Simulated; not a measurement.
# Lattice dynamics of Cu (Fm-3m, 1 atom in the cell)

How does Cu (Fm-3m, 1 atom in the cell) vibrate, and is this structure a minimum?

Calculated with an electronic-structure code; DFT PBEsol, scalar-relativistic, plane waves, PAW; PAW set soft_1.

### 1. The starting structure

It takes space group Fm-3m (No. 225, cubic). Conventional cell: a = 3.615 Å, b = 3.615 Å, c = 3.615 Å, α = 90.00°, β = 90.00°, γ = 90.00°. Nearest to Cu lie 12 Cu at 2.56 Å.

### 2. Relaxation

The cell and atoms are relaxed, since residual forces and stress would shift the frequencies.

input.yaml reads:

```yaml
crystal:
  lattice:
    - [0.0, 1.8075, 1.8075]
    - [1.8075, 0.0, 1.8075]
    - [1.8075, 1.8075, 0.0]
  atoms:
    - { symbol: Cu, position: [0.0, 0.0, 0.0] }
kpoints:
  mp_grid: { grid: [24, 24, 24] }
hamiltonian:
  xc: pbesol
  pseudopotentials: { kind: paw, paw: { folder: soft_1 }, xc_functional: pbe }
scf:
  occupations: { method: gaussian, width: 0.1 }
output:
  forces: true
  stress: true
  eigenvalues: true
  write_density: true
  write_potential: true
  elf: true
  volumetric_format: npy
relax:
  adjacent_minimum: "off"
  f_tol: 0.005
  max_steps: 80
  cell: { stress_tol: 0.05 }
```

On the command line:

```sh
$ dft run input.yaml --threads 4 --pin off --max-ram 7168MiB --backend cpu --events-out ev --progress --plain --runs-dir out
```

Numbers of over 12 decimals in the logs are rounded to 6 here.

The program printed:

```text
Engine: dft, aarch64-unknown-linux-gnu
Pseudopotentials: kind: paw
Pseudopotential: Cu, paw, valence charge 19, recommended cutoff 420 eV (normal), soft_1/Cu.paw
Functional definition: PBEsol
  exchange = pbesol_x
  correlation = pbesol_c
Crystal: 1 atoms, lattice volume = 11.810 Å³
Basis set: ecut = 420 eV, 259 PW (Γ), exchange–correlation on 36×36×36 points (8 copies of the dense FFT grid, shifted against one another)
Bands: 14, of which v1, the nominal top of the filled ones, is band 10 counted from 1 (9 counted from 0)
Symmetry: 48 space group operations
Space group: Fm-3m (ITA 225), of the structure as read, at distance tolerance 2.3e-5 Å
k-points: 413 of 13824
Non-local potential: Cu, projectors of the file, l = 0: 3, l = 1: 2, l = 2: 3, l = 3: 1
PAW form: soft (Blöchl's): semilocal exchange-correlation on the pseudo side does not see the compensation charge
PAW frozen core: Cu, regenerated for the run's functional, and the local potential with it (the file was generated under x = pbe(κ = 0.804, μ = 0.219515), c = pbe(β = 0.066725))
PAW one-centre angular grid: Cu, 590 points (default); XC on 64 Gauss nodes
Initial density: superposition of atomic densities (chi_scale 0.1, normalization cell)
Initial wavefunctions: pseudopotential atomic-orbital guess
Functional: x = pbesol(κ = 0.804, μ = 0.123457), c = pbesol(β = 0.046)
SCF iter   1: F=—  HF=-6589.855901 eV  |F-HF|=—  |Δ(HF+E_count)|=         —  Δρ=2.93e-1  dr2=6.01e0  ethr=3.10e-3  ⟨swp⟩=4.9  Hψ=27643  notcnv=0
preconditioner: auto → none  [metal: Δε(μ)=0.019 eV  Ē_g=15.741 eV  σ=0.100 eV  W_gap=0.11  n_scr=0 (ndim 8)  ℏωp=35.8 eV  f_vac=0.000  D(μ)=0.52/eV (n_scr^D=0)]
SCF iter   2: F=—  HF=-6588.788823 eV  |F-HF|=—  |Δ(HF+E_count)|=    1.07e0  Δρ=3.66e-2  dr2=1.18e-1  ethr=3.10e-3  ⟨swp⟩=2.6  Hψ=13950  notcnv=0  defer=143
SCF iter   3: F=—  HF=-6588.773646 eV  |F-HF|=—  |Δ(HF+E_count)|=   1.52e-2  Δρ=1.87e-2  dr2=2.78e-2  ethr=6.21e-4  ⟨swp⟩=1.0  Hψ=8055  notcnv=0  defer=143
SCF iter   4: F=—  HF=-6588.770983 eV  |F-HF|=—  |Δ(HF+E_count)|=   2.66e-3  Δρ=9.09e-4  dr2=3.49e-5  ethr=1.47e-4  ⟨swp⟩=1.0  Hψ=5623  notcnv=0  defer=143
SCF iter   5: F=—  HF=-6588.771038 eV  |F-HF|=—  |Δ(HF+E_count)|=   5.58e-5  Δρ=1.18e-4  dr2=9.18e-7  ethr=1.84e-7  ⟨swp⟩=2.0  Hψ=8175  notcnv=0  defer=143
SCF iter   6: F=—  HF=-6588.771037 eV  |F-HF|=—  |Δ(HF+E_count)|=   9.40e-7  Δρ=3.51e-5  dr2=8.56e-8  ethr=5.26e-10  ⟨swp⟩=9.7  Hψ=42969  notcnv=0
SCF iter   7: F=-6588.771037 eV  HF=-6588.771037 eV  |F-HF|=1.08e-10  |Δ(HF+E_count)|=   3.03e-9  Δρ=2.64e-6  dr2=4.86e-10  ethr=4.51e-10  ⟨swp⟩=5.7  Hψ=23850  notcnv=0
SCF 1 converged in 7 iterations: F = -6588.771037 eV  dr2 = 4.86e-10
  greatest PAW one-centre occupation: 1.000 electrons in one spin orbital (limit 2), on the Cu atom at site 0 (counted from 0), in its partial waves of l = 0
relax step   1: F+E_penalty+E_count = -6588.77103746 eV  Δ(F+E_penalty+E_count) = +0.000e0 eV  max|allowed force component| = 0.000e0 eV/Å  Δτ_max = 0.0000 Å  P = -6.491 GPa  Ω = 11.810 Å³  (7 SCF iters, dr2 threshold 1.00e-7 eV, accepted)
Crystal: 1 atoms, lattice volume = 11.549 Å³
Basis set: ecut = 420 eV, 229 PW (Γ), exchange–correlation on 36×36×36 points (8 copies of the dense FFT grid, shifted against one another)
Initial density: handed on by an earlier stage of this run
Initial wavefunctions: those handed on with the density
iter 1 solved again at ethr=3.02e-5 eV; its pass at ethr=3.10e-3 eV (dr2=5.74e-3 eV) is discarded
SCF iter   1: F=—  HF=-6588.780415 eV  |F-HF|=—  |Δ(HF+E_count)|=         —  Δρ=8.82e-3  dr2=5.62e-3  ethr=3.02e-5  ⟨swp⟩=1.0  Hψ=33588  notcnv=0
preconditioner: auto → none  [metal: Δε(μ)=0.049 eV  Ē_g=17.240 eV  σ=0.100 eV  W_gap=0.27  n_scr=0 (ndim 8)  ℏωp=36.2 eV  f_vac=0.000  D(μ)=0.27/eV (n_scr^D=0)]
SCF iter   2: F=—  HF=-6588.779296 eV  |F-HF|=—  |Δ(HF+E_count)|=   1.12e-3  Δρ=8.63e-4  dr2=2.33e-5  ethr=2.96e-5  ⟨swp⟩=2.2  Hψ=7946  notcnv=0
SCF iter   3: F=—  HF=-6588.779257 eV  |F-HF|=—  |Δ(HF+E_count)|=   3.90e-5  Δρ=4.17e-4  dr2=1.64e-5  ethr=1.23e-7  ⟨swp⟩=2.0  Hψ=9727  notcnv=0
SCF iter   4: F=—  HF=-6588.779256 eV  |F-HF|=—  |Δ(HF+E_count)|=   1.61e-6  Δρ=1.86e-4  dr2=3.22e-6  ethr=8.65e-8  ⟨swp⟩=2.0  Hψ=8065  notcnv=0
SCF iter   5: F=—  HF=-6588.779256 eV  |F-HF|=—  |Δ(HF+E_count)|=   5.54e-7  Δρ=4.50e-5  dr2=1.88e-7  ethr=1.69e-8  ⟨swp⟩=2.4  Hψ=7794  notcnv=0
SCF iter   6: F=-6588.779256 eV  HF=-6588.779256 eV  |F-HF|=2.02e-9  |Δ(HF+E_count)|=   3.17e-8  Δρ=5.56e-6  dr2=2.88e-9  ethr=5.26e-10  ⟨swp⟩=7.3  Hψ=27339  notcnv=0
SCF 2 converged in 6 iterations: F = -6588.779256 eV  dr2 = 2.88e-9
relax step   2: F+E_penalty+E_count = -6588.77925617 eV  Δ(F+E_penalty+E_count) = -8.219e-3 eV  max|allowed force component| = 0.000e0 eV/Å  Δτ_max = 0.0000 Å  P = -3.302 GPa  Ω = 11.549 Å³  energy of the carried Pulay correction = +1.745e-4 eV  (6 SCF iters, dr2 threshold 1.00e-7 eV, accepted)
Crystal: 1 atoms, lattice volume = 11.291 Å³
iter 1 solved again at ethr=2.99e-5 eV; its pass at ethr=3.10e-3 eV (dr2=5.68e-3 eV) is discarded
SCF iter   1: F=—  HF=-6588.783059 eV  |F-HF|=—  |Δ(HF+E_count)|=         —  Δρ=8.90e-3  dr2=5.58e-3  ethr=2.99e-5  ⟨swp⟩=1.0  Hψ=33929  notcnv=0
preconditioner: auto → none  [metal: Δε(μ)=0.037 eV  Ē_g=17.516 eV  σ=0.100 eV  W_gap=0.20  n_scr=0 (ndim 8)  ℏωp=36.7 eV  f_vac=0.000  D(μ)=0.28/eV (n_scr^D=0)]
SCF iter   2: F=—  HF=-6588.781941 eV  |F-HF|=—  |Δ(HF+E_count)|=   1.12e-3  Δρ=9.10e-4  dr2=2.43e-5  ethr=2.94e-5  ⟨swp⟩=2.3  Hψ=8003  notcnv=0
SCF iter   3: F=—  HF=-6588.781903 eV  |F-HF|=—  |Δ(HF+E_count)|=   3.86e-5  Δρ=4.22e-4  dr2=1.61e-5  ethr=1.28e-7  ⟨swp⟩=2.0  Hψ=9728  notcnv=0
SCF iter   4: F=—  HF=-6588.781902 eV  |F-HF|=—  |Δ(HF+E_count)|=   8.14e-7  Δρ=1.93e-4  dr2=3.34e-6  ethr=8.48e-8  ⟨swp⟩=2.3  Hψ=8215  notcnv=0
SCF iter   5: F=—  HF=-6588.781903 eV  |F-HF|=—  |Δ(HF+E_count)|=   8.15e-7  Δρ=4.86e-5  dr2=2.12e-7  ethr=1.76e-8  ⟨swp⟩=2.1  Hψ=7716  notcnv=0
SCF iter   6: F=-6588.781903 eV  HF=-6588.781903 eV  |F-HF|=2.24e-9  |Δ(HF+E_count)|=   5.33e-8  Δρ=6.21e-6  dr2=3.46e-9  ethr=5.26e-10  ⟨swp⟩=7.4  Hψ=28338  notcnv=0
SCF 3 converged in 6 iterations: F = -6588.781903 eV  dr2 = 3.46e-9
relax step   3: F+E_penalty+E_count = -6588.78190266 eV  Δ(F+E_penalty+E_count) = -2.646e-3 eV  max|allowed force component| = 0.000e0 eV/Å  Δτ_max = 0.0000 Å  P = +0.324 GPa  Ω = 11.291 Å³  energy of the carried Pulay correction = +3.510e-4 eV  (6 SCF iters, dr2 threshold 1.00e-7 eV, accepted)
[...]
relax step   4: F+E_penalty+E_count = -6588.78190974 eV  Δ(F+E_penalty+E_count) = -7.082e-6 eV  max|allowed force component| = 0.000e0 eV/Å  Δτ_max = 0.0000 Å  P = +0.004 GPa  Ω = 11.312 Å³  energy of the carried Pulay correction = +3.362e-4 eV  (6 SCF iters, dr2 threshold 1.00e-7 eV, accepted)
Initial wavefunctions: pseudopotential atomic-orbital guess (no wavefunctions were taken with the density)
iter 1 solved again at ethr=7.79e-10 eV; its pass at ethr=3.10e-3 eV (dr2=1.48e-7 eV) is discarded
SCF iter   1: F=—  HF=-6588.781533 eV  |F-HF|=—  |Δ(HF+E_count)|=         —  Δρ=6.95e-5  dr2=1.53e-7  ethr=7.79e-10  ⟨swp⟩=3.3  Hψ=46393  notcnv=0
preconditioner: auto → none  [metal: Δε(μ)=0.060 eV  Ē_g=17.544 eV  σ=0.100 eV  W_gap=0.32  n_scr=0 (ndim 8)  ℏωp=36.6 eV  f_vac=0.000  D(μ)=0.27/eV (n_scr^D=0)]
SCF iter   2: F=—  HF=-6588.781532 eV  |F-HF|=—  |Δ(HF+E_count)|=   5.97e-7  Δρ=1.04e-4  dr2=6.12e-7  ethr=7.79e-10  ⟨swp⟩=2.0  Hψ=9731  notcnv=0
SCF iter   3: F=—  HF=-6588.781532 eV  |F-HF|=—  |Δ(HF+E_count)|=   1.58e-7  Δρ=6.18e-5  dr2=2.28e-7  ethr=7.79e-10  ⟨swp⟩=2.0  Hψ=9592  notcnv=0
SCF iter   4: F=—  HF=-6588.781532 eV  |F-HF|=—  |Δ(HF+E_count)|=   7.61e-8  Δρ=2.18e-6  dr2=2.10e-10  ethr=7.79e-10  ⟨swp⟩=2.1  Hψ=8161  notcnv=0
SCF iter   5: F=—  HF=-6588.781532 eV  |F-HF|=—  |Δ(HF+E_count)|=  5.09e-11  Δρ=3.33e-7  dr2=6.39e-12  ethr=1.11e-12  ⟨swp⟩=2.1  Hψ=9425  notcnv=0
SCF iter   6: F=-6588.781532 eV  HF=-6588.781532 eV  |F-HF|=9.09e-13  |Δ(HF+E_count)|=  1.82e-12  Δρ=1.49e-8  dr2=6.61e-15  ethr=1.00e-12  ⟨swp⟩=4.0  Hψ=18833  notcnv=0
SCF 5 converged in 6 iterations: F = -6588.781532 eV  dr2 = 6.61e-15
relax step   5: F+E_penalty+E_count = -6588.78153222 eV  Δ(F+E_penalty+E_count) = +3.775e-4 eV  max|allowed force component| = 0.000e0 eV/Å  Δτ_max = 0.0000 Å  P = +0.023 GPa  Ω = 11.312 Å³  stress off target by 2.29e-2 GPa  SCF on the basis re-selected at this cell (its energy is not comparable with the rows above)  (6 SCF iters)
basis re-selected at this cell: Δ(F+E_penalty+E_count) = +3.775e-4 eV, ΔP = +0.019 GPa vs the last step (what re-selecting the basis moved, of the pressure what is left beyond the Pulay correction that the steps carried, after the strain that the cell walked since its last selection, with what the two solves' SCF thresholds leave and, on support functions, any second-order correction that the steps lacked; it is no measure of the basis error at this ecutwfc). This SCF's stress stands 2.29e-2 GPa from its target on what of the cell is left free (relax.cell.stress_tol is 5.00e-2 GPa) and its largest allowed force component is 0.00e0 eV/Å (relax.f_tol is 5.00e-3 eV/Å): [rest of the remark cut]
SCF converged after 6 iterations
Free energy (F): -6588.781532 eV
Harris-Foulkes:  -6588.781532 eV  (|F-HF|=9.09e-13)
Internal energy: -6588.780197 eV  (E = F + TS)
E sigma→0 (E₀):  -6588.780864 eV
Entropy (-TS):   -0.001336 eV (-1.336 meV/atom)
Fermi energy:    17.107698 eV
--- Per-component energies (eV) ---
  E_band       = -353.783697
  E_kinetic    = 262.905487
  E_local      = -4422.999146  (includes V_loc(G=0)·N_el)
  E_nonlocal   = 890.324909
  E_hartree    = 1871.936023
  E_xc         = -69.114598
  E_vxc        = -89.593136  (∫ρ·V_xc dr)
  E_paw        = -1777.873073  (= ΣΔE_a)
  E_vpaw       = -738.294662  (= ΣTr[D̂ρ^β])
  E_aug_tail   = 0.000804  (compensation charges beyond the density's cutoff)
  E_ewald      = -3344.166803
  E_core_change = 0.206203  (= ΣΔE_core)
  E_smearing   = -0.001336  (= −TS)
  E_closure    = 0.000000  (closes the sum)
  Σ components = -6588.781532   (vs F -6588.781532, Δ=0.00e0)
--- Forces (eV/Å), atoms counted from 1 ---
  atom   1  Cu    -0.00000000     0.00000000    -0.00000000
  max |Σ_I F_I| component: 6.16e-32 eV/Å
--- Stress (GPa, compression-positive) ---
        0.022860       0.000000       0.000000
        0.000000       0.022860      -0.000000
        0.000000      -0.000000       0.022860
  P = ⅓ Tr σ = 0.0229 GPa (0.229 kbar)
--- Band table (eV; the first three rows and the last of 413) ---
  k-point 0: bands = [... 6 lower, 13.9548, 13.9548, 14.8567, 14.8567, 40.0367, 42.8968, 42.8968, 42.8968]
  k-point 1: bands = [... 6 lower, 13.9681, 13.9681, 14.8512, 14.8512, 39.7384, 41.8559, 42.6689, 42.6689]
  k-point 2: bands = [... 6 lower, 14.0050, 14.0050, 14.8377, 14.8377, 38.3823, 41.0023, 42.1881, 42.1881]
  k-point 412: bands = [... 6 lower, 13.3900, 14.8066, 15.6245, 23.4092, 23.4092, 25.5908, 26.2120, 45.8815]
--- Relaxed structure (4 steps of the walk, 4 accepted, 1 SCFs on fresh bases) ---
  F+E_penalty+E_count = -6588.78153222 eV   max|allowed force component| = 0.000e0 eV/Å   (the final SCF, on the basis selected at the relaxed cell)
  cell:  # Å, volume = 11.3121 Å³
    - [0, 1.781711, 1.781711]
    - [1.781711, 0, 1.781711]
    - [1.781711, 1.781711, 0]
  atoms:
    - { symbol: Cu, position: [0.0, 0.0, 0.0] }
```

Run time: 5.7 s. Hardware: 4 threads of Arm Neoverse V2, shared host; peak memory 0.37 GiB.

Relaxation path:

| step | energy less that of the first step (eV) | largest force component (eV/Å) | pressure (GPa) | volume (Å³) |
| --- | --- | --- | --- | --- |
| 1 | 0.0000 | 0.0000 | -6.49 | 11.81 |
| 2 | -0.0082 | 0.0000 | -3.30 | 11.55 |
| 3 | -0.0109 | 0.0000 | 0.32 | 11.29 |
| 4 | -0.0109 | 0.0000 | 0.00 | 11.31 |
| 5* | -0.0105 | 0.0000 | 0.02 | 11.31 |

Relaxation steps marked * repeat the geometry before them on a plane-wave basis chosen anew for their cell, so energy and pressure can jump there.

| conventional cell, symmetrised | before | after | change |
| --- | --- | --- | --- |
| a (Å) | 3.615 | 3.563 | -1.4 % |
| b (Å) | 3.615 | 3.563 | -1.4 % |
| c (Å) | 3.615 | 3.563 | -1.4 % |
| volume (Å³/atom) | 11.81 | 11.31 | -4.2 % |

Final coordinates:

```cif
data_structure
_symmetry_space_group_name_H-M 'P 1'
_symmetry_Int_Tables_number 1
_cell_length_a 2.5197
_cell_length_b 2.5197
_cell_length_c 2.5197
_cell_angle_alpha 60.000
_cell_angle_beta 60.000
_cell_angle_gamma 60.000
_cell_volume 11.31
loop_
_atom_site_label
_atom_site_type_symbol
_atom_site_fract_x
_atom_site_fract_y
_atom_site_fract_z
_atom_site_occupancy
Cu1 Cu 0.00000 0.00000 0.00000 1
```

This step gave:

- pressure: 0.02286 GPa
- volume per atom: 11.31 Å³
- gap on the k-mesh: 0 eV

Electrostatic potential energy in the ac plane of the conventional cell at fractional y = 0.000, with atoms of Cu within 0.2 Å of it. With pseudopotentials it is smooth inside the atoms' cores, unlike the true potential.

Ten even steps from '_' (-59 eV) to '@' (20 eV), each cell a mean:
```
__..==##@@@@@@@@@@@@%%**--__
::--++%%@@@@@@@@@@@@@@##==--
++**%%@@@@@@@@@@@@@@@@@@##**
%%@@@@@@@@%%######%%@@@@@@%%
@@@@@@@@%%++==--==**%%@@@@@@
@@@@@@@@**--..__..==##@@@@@@
@@@@@@%%++::______--##@@@@@@
@@@@@@%%**--____..==##@@@@@@
@@@@@@@@##==--::--++%%@@@@@@
@@@@@@@@@@##**++**%%@@@@@@@@
####%%@@@@@@%%%%@@@@@@@@%%##
--==**%%@@@@@@@@@@@@@@%%++==
__..==##@@@@@@@@@@@@@@**--..
____--##@@@@@@@@@@@@%%++::__
```
Columns run along a (3.6 Å; values clipped at the 3rd and 97th percentile), rows up along c (3.6 Å), edges of the conventional cell, whose origin can differ from the input's. Atoms in or near the plane, at fractional coordinates: Cu at (0.00, 0.00), Cu at (0.50, 0.50).

ELF in the ac plane of the conventional cell at fractional y = 0.000, with atoms of Cu within 0.2 Å of it. It is the smooth field of the valence electrons, not physical close to the nuclei.

Ten even steps from '0' (0.16) to '9' (0.74), each cell a mean:
```
63000111100014
10000111110001
00001000000000
00000000000000
01100000000010
11100034200011
11000169400011
11000146300011
11100011000011
00000000000100
00000000000000
00000100110000
42000111110003
94000111100016
```
Columns run along a (3.6 Å), rows up along c (3.6 Å), edges of the conventional cell, whose origin can differ from the input's. Atoms in or near the plane, at fractional coordinates: Cu at (0.00, 0.00), Cu at (0.50, 0.50).

Valence density in the ac plane of the conventional cell at fractional y = 0.000, with atoms of Cu within 0.2 Å of it. It is the smooth field of the valence electrons, not physical close to the nuclei.

Values in e/Å³, 14 rows by 14 columns, each cell a mean:
```
43 21  4  1  0  0  0  0  0  0  0  1  9 30
12  7  2  1  0  0  0  0  0  0  0  1  3  9
 2  1  1  0  0  0  0  0  0  0  0  0  1  1
 0  0  0  0  0  1  1  1  1  0  0  0  0  0
 0  0  0  0  1  2  4  6  3  1  0  0  0  0
 0  0  0  0  1  7 21 31 16  3  1  0  0  0
 0  0  0  0  2 12 43 65 31  6  1  0  0  0
 0  0  0  0  1  9 30 43 21  4  1  0  0  0
 0  0  0  0  1  3  9 12  7  2  1  0  0  0
 0  0  0  0  0  1  1  2  1  1  0  0  0  0
 1  1  0  0  0  0  0  0  0  0  0  0  1  1
 6  3  1  0  0  0  0  0  0  0  0  1  2  4
31 16  3  1  0  0  0  0  0  0  0  1  7 21
65 31  6  1  0  0  0  0  0  0  0  2 12 43
```
Columns run along a (3.6 Å), rows up along c (3.6 Å), edges of the conventional cell, whose origin can differ from the input's. Atoms in or near the plane, at fractional coordinates: Cu at (0.00, 0.00), Cu at (0.50, 0.50).

In this step the volume went from 11.81 to 11.31 Å³/atom.

### 3. Relaxing to small forces for the phonons

Phonons need a cell at rest on their own settings, so the relaxation is repeated with tight tolerances on forces and stress on the k mesh and occupations of the first response run.

input.yaml, the sections that differ from step 2:

```yaml
crystal:
  lattice:
    - [0.0, 1.7817113821, 1.7817113821]
    - [1.7817113821, 0.0, 1.7817113821]
    - [1.7817113821, 1.7817113821, 0.0]
  atoms:
    - { symbol: Cu, position: [0.0, 0.0, 0.0] }
scf:
  occupations: { method: methfessel_paxton, width: 0.2 }
output:
  forces: true
  stress: true
  eigenvalues: true
relax:
  adjacent_minimum: "off"
  f_tol: 0.001
  max_steps: 60
  cell: { stress_tol: 0.01 }
# kpoints, hamiltonian: as in step 2
```

The program printed:

```text
[...]
Crystal: 1 atoms, lattice volume = 11.312 Å³
Basis set: ecut = 420 eV, 229 PW (Γ), exchange–correlation on 36×36×36 points (8 copies of the dense FFT grid, shifted against one another)
Bands: 14, of which v1, the nominal top of the filled ones, is band 10 counted from 1 (9 counted from 0)
Symmetry: 48 space group operations
[...]
k-points: 413 of 13824
[...]
k-point 412: bands = [... 6 lower, 13.3901, 14.8067, 15.6246, 23.4092, 23.4092, 25.5909, 26.2120, 45.8815]
--- Relaxed structure (1 steps of the walk, 1 accepted, 1 SCFs on fresh bases) ---
[...]
cell:  # Å, volume = 11.3121 Å³
    - [0.0, 1.7817113821, 1.7817113821]
    - [1.7817113821, 0.0, 1.7817113821]
    - [1.7817113821, 1.7817113821, 0.0]
  atoms:
    - { symbol: Cu, position: [0.0, 0.0, 0.0] }
[key lines of the parts left out:]
SCF converged after 4 iterations
Free energy (F): -6588.780817 eV
Fermi energy:    17.101080 eV
P = ⅓ Tr σ = 0.0064 GPa (0.064 kbar)
```

Wall time 2.5 s (4 threads); peak memory 0.36 GiB; 8.7 s of CPU time.

Little changed from the start: no atom moved by 0.005 Å and no cell edge by 0.1 %.

Numbers from this step:

```
pressure : 0.006438 GPa
```

The forces vanish by symmetry and the pressure is 0.006 GPa, within the tolerances set. The cell now holds 11.31 Å³/atom.

(Part 1 of 2 ends here.)

[Logs are printed without paths, hosts, clocks, repeated set-up lines and the standing remarks that a program may print on its own settings, such as how far it seeks lower states.]

[Hosts, paths, dates, database ids (printed as entryN), source tags and the programs' standing remarks are cut or masked in the printed files.]
